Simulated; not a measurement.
# Bilayer T-SnBr2: surface electronic structure, part 2 of 2

Wanted: the bands by layer, the work function or ionisation potential, and valence spectra of bilayer T-SnBr2.

DFT, PBEsol, plane-wave PAW, default files, scalar-relativistic (the session's first sound run).

So far, gap on the k-mesh (eV): step 2 (relaxation) 1.71.

**3. Bands by layer (continued)**

Regions along c: top from 14.9 to 21.4 Å, middle from 11.2 to 13.7 Å. The middle region lies between layers and holds no atom.

States with weight above 0.08 nearest the zero at K of the zone, within the window kept, -6.6 to 5.9 eV (levels that the program groups as degenerate share a row):

| E (eV) | weight, total | weight, top | weight, middle |
| --- | --- | --- | --- |
| -3.79 | 2.00 | 0.45 | 0.49 |
| -3.43 | 2.00 | 0.70 | 0.21 |
| -3.32 | 1.00 | 0.25 | 0.21 |
| -3.01 | 1.00 | 0.27 | 0.14 |
| -2.15 | 2.00 | 0.65 | 0.41 |
| -1.63 | 2.00 | 0.48 | 0.49 |
| -0.38 | 1.00 | 0.30 | 0.20 |
| 0.00 | 1.00 | 0.28 | 0.18 |
| 3.65 | 2.00 | 0.70 | 0.25 |
| 4.09 | 2.00 | 0.69 | 0.22 |

States with weight above 0.08 nearest the zero at Γ of the zone, within the window kept, -6.6 to 5.9 eV (levels that the program groups as degenerate share a row):

| E (eV) | weight, total | weight, top | weight, middle |
| --- | --- | --- | --- |
| -2.29 | 1.00 | 0.18 | 0.35 |
| -2.13 | 2.00 | 0.13 | 0.68 |
| -1.97 | 2.00 | 0.70 | 0.21 |
| -1.90 | 2.00 | 0.92 | 0.07 |
| -1.81 | 2.00 | 0.36 | 0.46 |
| -1.63 | 1.00 | 0.36 | 0.15 |
| -1.06 | 1.00 | 0.37 | 0.08 |
| -0.38 | 1.00 | 0.23 | 0.27 |
| 1.71 | 1.00 | 0.29 | 0.11 |
| 1.90 | 1.00 | 0.26 | 0.08 |

States with weight above 0.08 nearest the zero at M of the zone, within the window kept, -6.6 to 5.9 eV (levels that the program groups as degenerate share a row):

| E (eV) | weight, total | weight, top | weight, middle |
| --- | --- | --- | --- |
| -2.82 | 1.00 | 0.32 | 0.11 |
| -2.50 | 1.00 | 0.34 | 0.14 |
| -1.98 | 1.00 | 0.32 | 0.17 |
| -1.95 | 1.00 | 0.27 | 0.27 |
| -1.81 | 1.00 | 0.32 | 0.18 |
| -1.72 | 1.00 | 0.23 | 0.20 |
| -0.66 | 1.00 | 0.29 | 0.17 |
| -0.53 | 1.00 | 0.29 | 0.19 |
| 2.71 | 1.00 | 0.32 | 0.09 |
| 2.90 | 1.00 | 0.28 | 0.11 |

The largest force component on a free atom is 0.050 eV/Å, a little over the usual target of 0.03 eV/Å.

**4. With spin–orbit coupling**

This step: DFT, PBEsol, plane-wave PAW, default files, with spin-orbit coupling.

Spin–orbit coupling splits and shifts levels of heavy atoms, so the bands are solved again with spinors.

The input, input.yaml:

```yaml
crystal:
  lattice:
    - [4.3298098378, 0.0, 0.0]
    - [-2.1649049189, 3.7497253131, 0.0]
    - [0.0, 0.0, 24.9055074935]
  atoms:
    - { symbol: Br, position: [0.3333333333, 0.6666666667, 0.6841316997] }
    - { symbol: Sn, position: [0.0, 0.0, 0.6191192285] }
    - { symbol: Br, position: [0.6666666667, 0.3333333333, 0.5543034954] }
    - { symbol: Br, position: [0.3333333333, 0.6666666667, 0.4456965046] }
    - { symbol: Sn, position: [0.0, 0.0, 0.3808807715] }
    - { symbol: Br, position: [0.6666666667, 0.3333333333, 0.3158683003] }
kpoints:
  mp_grid: { grid: [6, 6, 1] }
  band_path:
    path:
      - [0.3333333333333, 0.3333333333333, 0.0]
      - [0.0, 0.0, 0.0]
      - [0.5, 0.0, 0.0]
      - [0.3333333333333, 0.3333333333333, 0.0]
    npoints: 20
scf:
  occupations: { method: fermi_dirac, width: 0.02 }
  n_extra_bands: 16
hamiltonian:
  xc: pbesol
  pseudopotentials: { kind: paw_fr }
output:
  forces: true
  write_potential: true
  volumetric_format: []
  fatbands: true
magnetization:
  noncollinear: true
  spin_orbit: true
```

The run is started by

```bash
> dft run input.yaml --threads 2 --pin off --max-ram 4096MiB --backend cpu --events-out ev --progress --plain --runs-dir out
```

It took 6.9 min on 2 threads of Arm Neoverse V1, shared host; peak memory 2.1 GiB.

This step gave:

```
free energy                                                         : -22855.3483 eV
Fermi energy                                                        : -0.3507 eV
gap on the k-mesh                                                   : 1.655 eV
gap on the path                                                     : 1.655 eV
least direct gap on the path                                        : 2.023 eV
valence top on path                                                 : 0 eV
ionisation potential, upper face                                    : 6.135 eV
upper vacuum level less the lowest empty level (Kohn–Sham affinity) : 4.480 eV
ionisation potential, lower face                                    : 6.135 eV
```

The electronic bands at the labelled points (eV, zero at the valence-band maximum; v1 is the highest filled band, c1 the lowest empty one):

| point | v4 | v3 | v2 | v1 | c1 | c2 | c3 | c4 |
| --- | --- | --- | --- | --- | --- | --- | --- | --- |
| K | -0.38 | -0.38 | 0.00 | 0.00 | 3.48 | 3.48 | 3.75 | 3.75 |
| halfway | -0.32 | -0.32 | -0.25 | -0.25 | 2.88 | 2.88 | 3.00 | 3.00 |
| Γ | -1.03 | -1.03 | -0.37 | -0.37 | 1.66 | 1.66 | 1.84 | 1.84 |
| halfway | -0.54 | -0.54 | -0.20 | -0.20 | 2.42 | 2.42 | 2.71 | 2.71 |
| M | -0.64 | -0.64 | -0.52 | -0.52 | 2.67 | 2.67 | 2.85 | 2.85 |
| halfway | -0.40 | -0.40 | -0.28 | -0.28 | 3.18 | 3.18 | 3.25 | 3.25 |
| K | -0.38 | -0.38 | 0.00 | 0.00 | 3.48 | 3.48 | 3.75 | 3.75 |

The two runs compared:

| quantity | this run | base run | difference |
| --- | --- | --- | --- |
| ionisation potential, upper face (eV) | 6.1351 | 6.1501 | -0.0150 |
| upper vacuum level less the lowest empty level (Kohn–Sham affinity) (eV) | 4.4796 | 4.4406 | 0.0390 |
| gap on the k-mesh (eV) | 1.6555 | 1.7095 | -0.0540 |

The two runs differ clearly in the gap on the k-mesh: 1.66 eV against 1.71 eV.

**5. A slab without images along the normal**

This step: DFT, PBEsol, plane-wave PAW, default files, scalar-relativistic.

Cutting the Coulomb interaction along the normal removes the images by another route.

The input, input.yaml:

```yaml
crystal:
  lattice:
    - [4.3298098378, 0.0, 0.0]
    - [-2.1649049189, 3.7497253131, 0.0]
    - [0.0, 0.0, 24.9055074935]
  atoms:
    - { symbol: Br, position: [0.3333333333, 0.6666666667, 0.6841316997] }
    - { symbol: Sn, position: [0.0, 0.0, 0.6191192285] }
    - { symbol: Br, position: [0.6666666667, 0.3333333333, 0.5543034954] }
    - { symbol: Br, position: [0.3333333333, 0.6666666667, 0.4456965046] }
    - { symbol: Sn, position: [0.0, 0.0, 0.3808807715] }
    - { symbol: Br, position: [0.6666666667, 0.3333333333, 0.3158683003] }
  periodic: [true, true, false]
kpoints:
  mp_grid: { grid: [6, 6, 1] }
scf:
  occupations: { method: fermi_dirac, width: 0.02 }
  n_extra_bands: 8
hamiltonian:
  xc: pbesol
  pseudopotentials: { kind: paw }
output:
  forces: true
  write_potential: true
  volumetric_format: []
  dos:
    projected: true
    de: 0.05
    e_range: [-30, 12]
    method: { smearing: { sigma: 0.12, scheme: gaussian } }
```

Run time: 9.8 s. Hardware: 2 threads; peak memory 0.84 GiB; 19 s of CPU time.

Numbers from this step:

* free energy: -22849.7881 eV
* Fermi energy: -5.289 eV
* gap on the k-mesh: 1.710 eV
* ionisation potential, upper face: 6.150 eV
* upper vacuum level less the lowest empty level (Kohn–Sham affinity): 4.441 eV
* ionisation potential, lower face: 6.150 eV

The DOS has structure finer than the step of the table below, so its rows give means over 1 eV, whole bins alone (the curve runs from -22.7 to 5.39 eV). Peaks (eV: height): total -20.8: 84.8, -14.1: 19.9, -1.7: 13.3, -0.3: 10.8; Br 4p -3.4: 5.75, -2.8: 7.75, -1.7: 13.0, -0.3: 7.71; Sn 5s -6.5: 6.55, -0.3: 2.84; Sn 5p -14.1: 1.39, -3.4: 1.81, 3.2: 6.17, 4.1: 7.21; Br 4s -14.1: 18.3.

Table of DOS by E, zero at the valence-band maximum; means over each step; values in states/eV/cell:

| E (eV) | total | Br 4p | Sn 5s | Sn 5p | Br 4s | Sn 4d |
| --- | --- | --- | --- | --- | --- | --- |
| -22 | 0 | 0 | 0 | 0 | 0 | 0 |
| -21 | 20.0 | 0.0157 | 9.3e-5 | 0.00136 | 0.0126 | 19.9 |
| -20 | 0.0382 | 2.4e-5 | 0 | 0 | 0 | 0.0382 |
| -19 | 0 | 0 | 0 | 0 | 0 | 0 |
| -18 | 0 | 0 | 0 | 0 | 0 | 0 |
| -17 | 0 | 0 | 0 | 0 | 0 | 0 |
| -16 | 0 | 0 | 0 | 0 | 0 | 0 |
| -15 | 0.513 | 0.00258 | 0.0371 | 0.0297 | 0.443 | 1.2e-4 |
| -14 | 7.49 | 0.0160 | 0.105 | 0.543 | 6.81 | 0.0137 |
| -13 | 0 | 0 | 0 | 0 | 0 | 0 |
| -12 | 0 | 0 | 0 | 0 | 0 | 0 |
| -11 | 0 | 0 | 0 | 0 | 0 | 0 |
| -10 | 0 | 0 | 0 | 0 | 0 | 0 |
| -9 | 0 | 0 | 0 | 0 | 0 | 0 |
| -8 | 0 | 0 | 0 | 0 | 0 | 0 |
| -7 | 1.70 | 0.484 | 1.18 | 0.00277 | 0.0320 | 2.0e-4 |
| -6 | 2.30 | 0.629 | 1.52 | 0.00766 | 0.135 | 2.6e-4 |
| -5 | 0 | 2.0e-5 | 0 | 9.2e-6 | 0 | 0 |
| -4 | 2.53 | 1.80 | 0.00533 | 0.676 | 0.0352 | 7.7e-4 |
| -3 | 7.12 | 5.61 | 0.0354 | 1.37 | 0.0650 | 0.00246 |
| -2 | 9.82 | 9.31 | 0.0316 | 0.376 | 0.0305 | 0.0110 |
| -1 | 1.47 | 1.18 | 0.250 | 0.0137 | 0.00765 | 7.4e-4 |
| 0 | 3.05 | 2.19 | 0.804 | 0.0212 | 0.00836 | 4.2e-4 |
| 1 | 0.00132 | 0 | 0 | 0.00109 | 1.7e-4 | 0 |
| 2 | 0.682 | 0.0611 | 8.7e-4 | 0.537 | 0.0627 | 0 |
| 3 | 4.41 | 0.797 | 0.00414 | 3.20 | 0.246 | 1.8e-4 |
| 4 | 6.46 | 1.56 | 0.00231 | 4.46 | 0.0906 | 1.2e-4 |

The planar mean, electrostatic potential oscillates, so the rows of the table below give means over windows of 1 Å about each position, cut where the curve ends. Its maxima inside the range that stand out by 2 % of the span (Å: eV): 9.5: 0.572, 12.4: 5.20, 15.4: 0.543. Its minima: 7.9: -5.50, 11.0: -5.51, 13.9: -5.55, 17.0: -5.51.

From the valence-band maximum. Planar mean, electrostatic potential against z; means over each step:

| z (Å) | planar mean, electrostatic potential (eV) |
| --- | --- |
| 0 | 6.15 |
| 1 | 6.15 |
| 2 | 6.15 |
| 3 | 6.15 |
| 4 | 6.15 |
| 5 | 6.14 |
| 6 | 6.01 |
| 7 | 2.87 |
| 8 | -4.32 |
| 9 | -0.818 |
| 10 | -0.945 |
| 11 | -4.36 |
| 12 | 2.95 |
| 13 | 2.20 |
| 14 | -4.31 |
| 15 | -0.678 |
| 16 | -1.12 |
| 17 | -4.25 |
| 18 | 3.60 |
| 19 | 6.04 |
| 20 | 6.15 |
| 21 | 6.15 |
| 22 | 6.15 |
| 23 | 6.15 |
| 24 | 6.15 |
| 25 | 6.15 |
| 26 | 6.15 |
| 27 | 6.15 |
| 28 | 6.15 |
| 29 | 6.15 |
| 30 | 6.15 |
| 31 | 6.15 |
| 32 | 6.15 |
| 33 | 6.15 |
| 34 | 6.15 |
| 35 | 6.15 |
| 36 | 6.15 |
| 37 | 6.15 |
| 38 | 6.15 |
| 39 | 6.15 |
| 40 | 6.15 |
| 41 | 6.15 |

The two runs compared:

| quantity | this run | base run | difference |
| --- | --- | --- | --- |
| ionisation potential, upper face (eV) | 6.1503 | 6.1501 | 2.0e-4 |
| upper vacuum level less the lowest empty level (Kohn–Sham affinity) (eV) | 4.4407 | 4.4406 | 1.0e-4 |
| gap on the k-mesh (eV) | 1.7096 | 1.7095 | 1.7e-5 |

The ionisation potential, upper vacuum level less the lowest empty level (Kohn–Sham affinity) and gap on the k-mesh move by 0.00 eV at most against the base run, and the converged energy is the same to the last digits.

**6. Maps in the surface zone**

Analysers record intensity over the zone at fixed energy, so the same weights are taken on a square grid of wave vectors.

Changes to input.yaml since step 5:

```diff
@@ -12,3 +12,2 @@
     - { symbol: Br, position: [0.6666666667, 0.3333333333, 0.3158683003] }
-  periodic: [true, true, false]
 kpoints:
@@ -25,6 +24,18 @@
   volumetric_format: []
-  dos:
-    projected: true
-    de: 0.05
-    e_range: [-30, 12]
-    method: { smearing: { sigma: 0.12, scheme: gaussian } }
+  eigenstates:
+    kpoints:
+      - [0.284014, -0.262069, 0.0]
+      - [0.3735123, -0.3068182, 0.0]
+      - [0.4630105, -0.3515673, 0.0]
+      - [-0.4474912, -0.3963164, 0.0]
+      - [-0.357993, -0.4410655, 0.0]
+      - [-0.2684947, -0.4858147, 0.0]
+      # [... 73 more points ...]
+      - [-0.0894982, 0.0447491, 0.0]
+      - [0.0, 0.0, 0.0]
+    e_range: [-3.0, 1.5]
+    unfold:
+      supercell_matrix: [[1, 0, 0], [0, 1, 0], [0, 0, 1]]
+      layers:
+        axis: 3
+        edges: [0.140531, 0.401887, 0.449626, 0.550374, 0.598113, 0.859469]
```

Wall time 35 s (2 threads); peak memory 0.93 GiB.

This step gave:

- Fermi energy: -0.3355 eV

A(k, E = -0.30 eV), top over kx and ky. Zero: valence-band maximum; centre [0, 0, 0]; axes [1, 0, 0], [0, 1, 0].

Ten even steps from '0' (0.31 eV⁻¹) to '9' (1.19 eV⁻¹):
```
35586685358668553
68853472027435886
78853472027435887
35685685258658653
43016894449861034
63003586468530036
78324366566342387
44775463236457744
33589952125998533
44775463236457744
78324366566342387
63003586468530036
43016894449861034
35685685258658653
78853472027435887
68853472027435886
35586685358668553
```
Columns: kx (Å⁻¹) from -1.04 to 1.04; rows upwards: ky (Å⁻¹) from -1.04 to 1.04.

A(k, E = -0.80 eV), top over kx and ky. Zero: valence-band maximum; centre [0, 0, 0]; axes [1, 0, 0], [0, 1, 0].

Ten even steps from '_' (0.131 eV⁻¹) to '@' (0.804 eV⁻¹):
```
::::..________..==..________..::::
______________::++::______________
______________::++::______________
::::..________::++::________..::::
::====::..____..--..____..::====::
__::==++--..____..____..--++==::__
____..----::__......__::----..____
________......++@@++......________
____________..@@--@@..____________
________......++@@++......________
____..----::__......__::----..____
__::==++--..____..____..--++==::__
::====::..____..--..____..::====::
::::..________::++::________..::::
______________::++::______________
______________::++::______________
::::..________..==..________..::::
```
Columns: kx (Å⁻¹) from -1.04 to 1.04; rows upwards: ky (Å⁻¹) from -1.04 to 1.04.

In the map at -0.30 eV the intensity peaks 0.52 Å⁻¹ from the map's centre (the map runs past the first zone), and 96 % of the points pass 30 % of that peak; the grid step of 0.13 Å⁻¹ is coarse against sharp contours.

**7. Another try**

In this try the input is made faulty on purpose, to show what that does.

This step: DFT, PBEsol, plane-wave PAW, default files, scalar-relativistic; changed: kpoints.mp_grid.grid = [1, 1, 1], scf.max_iter = 100.

input.yaml, the sections that differ from step 6:

```yaml
kpoints:
  mp_grid: { grid: [1, 1, 1] }
scf:
  occupations: { method: fermi_dirac, width: 0.02 }
  n_extra_bands: 8
  max_iter: 100
output:
  forces: true
  write_potential: true
  volumetric_format: []
  dos:
    projected: true
    de: 0.05
    e_range: [-30, 12]
    method: { smearing: { sigma: 0.12, scheme: gaussian } }
# crystal, hamiltonian: as in step 6
```

The job ended after 1.4 s (2 threads; peak memory 0.42 GiB; 2.5 s of CPU time).

Residual by cycle:

cycle, log10 residual and a bar from the least value:
```
        1        0.4 ##############################
        2       -0.8 ##########################
        3       -1.6 #######################
        4       -2.5 ###################
        5       -2.6 ###################
        6       -3.9 ##############
        7       -5.5 ########
        8       -6.7 ####
        9       -7.8
```

The run finished. A setting was moved off its sound value on purpose, so it serves as a test and not as the result.

The fault put into the input: one k-point for a small cell (kpoints.mp_grid.grid = [1, 1, 1]).

The two runs compared:

| quantity | this run | sound run | difference |
| --- | --- | --- | --- |
| free energy (eV) | -22838.61 | -22849.79 | 11.2 |
| energy at zero smearing (eV) | -22838.61 | -22849.79 | 11.2 |
| Fermi energy (eV) | -0.63384 | -0.33548 | -0.298 |
| gap on the k-mesh (eV) | 1.6572 | 1.7095 | -0.0523 |
| share of occupied states in no projected shell (of the occupied states in the window) | 0.0049 | 0.0031 | 0.0018 |
| ionisation potential, upper face (eV) | 6.7554 | 6.1501 | 0.605 |
| upper vacuum level less the lowest empty level (Kohn–Sham affinity) (eV) | 5.0981 | 4.4406 | 0.657 |
| ionisation potential, lower face (eV) | 6.7554 | 6.1501 | 0.605 |

The two runs differ clearly in the upper vacuum level less the lowest empty level (Kohn–Sham affinity): 5.10 eV against 4.44 eV.

**8. What came out**

- ionisation potential: 6.15 eV
- electron affinity (Kohn–Sham): 4.44 eV

The valence top of bilayer T-SnBr2 lies 6.15 eV below the vacuum and the lowest empty level 4.44 eV without spin–orbit coupling (6.14 and 4.48 eV with it). The gap on the path is indirect, from K to Γ; with spin–orbit coupling it is indirect, from K to Γ, 1.66 eV. At 1486.7 eV the valence spectrum has its highest listed peaks within 13 eV at 0.3 eV (Br 4p), 1.9 eV (Br 4p) and 6.4 eV (Sn 5s), and the deeper Sn 4d line at 20.8 eV is higher still (without the spin–orbit splitting that a measurement shows). The shell named is the one with most of the intensity, cross sections included, not always the one with most states there. In the main run, from 1486.7 eV towards hard X-rays the Br 4s share grows by 31 points, as its cross section falls more slowly with photon energy than those of the shells it gains on. With spin-orbit coupling on, the ionisation potential stays within 0.02 eV. With Coulomb interaction cut along the normal, the ionisation potential stays within 0.02 eV. The structure comes from a computed Materials Project entry, not from a measurement. The in-plane lattice is the parent's, not this functional's own, and band edges are sensitive to such strain. Semilocal functionals put filled localised shells such as Sn 4d too near the top of the filled states. The affinity uses the Kohn–Sham gap, which is too small, so the true affinity is lower and the true ionisation potential usually higher.

[Logs are printed without paths, hosts, clocks, repeated set-up lines and the standing remarks that a program may print on its own settings, such as how far it seeks lower states.]

[Hosts, paths, dates, database ids (printed as entryN), source tags and the programs' standing remarks are cut or masked in the printed files.]

[Maps of the electrostatic potential energy from the program leave out the sawtooth potential of an applied field or a dipole correction, so their vacuum need not be flat; work functions include it.]
